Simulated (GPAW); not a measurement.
# A resonance of the Ag L₃ edge of Ag2PdO2 (Immm) against bond length

The cell was scaled uniformly, with the atoms at fixed fractional places, and the Ag L₃ spectrum of atom 1 (2 O at 2.28 Å and 2 O at 2.65 Å (4-fold, site symmetry mm2) at V × 1) was computed each time (GPAW, LDA, excited-electron core hole (neutral cell), 10-atom cell with 5.5 Å between holes, 4×4×4 k points, dipole transitions, Gaussian full width 2.4 eV up to 4 eV, rising linearly to 3.5 eV at 25 eV). One of the maxima over 12 eV that can be followed through the series is drawn at random; its energy counts from each run's own zero, the lowest empty level, and is refined by a parabola through three grid points.

| volume | nearest distance R (Å) | maximum (eV) |
| --- | --- | --- |
| V × 0.91 | 2.208 | 22.58 |
| V × 0.94 | 2.232 | 22.32 |
| V × 1 | 2.278 | 21.78 |
| V × 1.09 | 2.345 | ? |

A scattering resonance should follow E = a + b/R². Fit this to the given rows and predict the maximum at V × 1.09.

With x = 1/R²: 0.20512, 0.20073 and 0.19270 Å⁻², mean 0.19952; the mean of E is 22.227 eV. Σ(x − x̄)(E − Ē) = 0.005138 and Σ(x − x̄)² = 7.934e-05, so b = 64.8 eV Å² and a = 22.227 − 64.8 × 0.19952 = 9.31 eV. The line passes the given rows within 0.01 eV. At R = 2.345 Å, x = 0.18185 and E = 21.08 eV. The run gives 20.96 eV: the extrapolation misses by +0.12 eV, against a total move of 1.62 eV over the series. The offset a shouldn't be read as the rule's energy origin: the zero itself moves with volume. Over so small a range of R any smooth trend fits this form. Only the L₃ part is meant: spin–orbit coupling of the core level isn't computed and the L₂ copy isn't added. The script folds with a Gaussian, whereas the core hole's own line is a Lorentzian, so the onset is too steep and the first peak too high.

Wall times in the study that this comes from, which may hold more runs than are used here (GPAW, LDA, Ag2PdO2, cutoff 500 eV), all on 2 MPI ranks of Arm Neoverse V2, shared host:

| run | atoms | k-mesh | spectrum's k-mesh | empty bands | core hole | wall time |
| --- | --- | --- | --- | --- | --- | --- |
| SCF | 5 | 8×8×8 | – | – | – | 2 min |
| core-level spectrum | 10 | 4×3×4 | 4×4×4 | 94 | XCH | 3.5 min |
| core-level spectrum | 10 | 4×4×4 | 4×4×4 | 86 | XCH | 4.9 min |
| core-level spectrum | 10 | 4×4×4 | 4×4×4 | 89 | XCH | 5.2 min |
| core-level spectrum | 10 | 4×3×4 | 4×4×4 | 101 | XCH | 5.7 min |

[Hosts, paths, dates, database ids (printed as entryN), source tags and the programs' standing remarks are cut or masked in the printed files.]

[Lists of maxima count a maximum above −3 eV only where it reaches 4 % of the highest in the window and stands out from its surroundings by 2 % of it (1.5 % where it reaches 55 %); shoulders and weaker maxima are passed over, and of the rest the first, up to two pre-edge ones and the few strongest are named.]
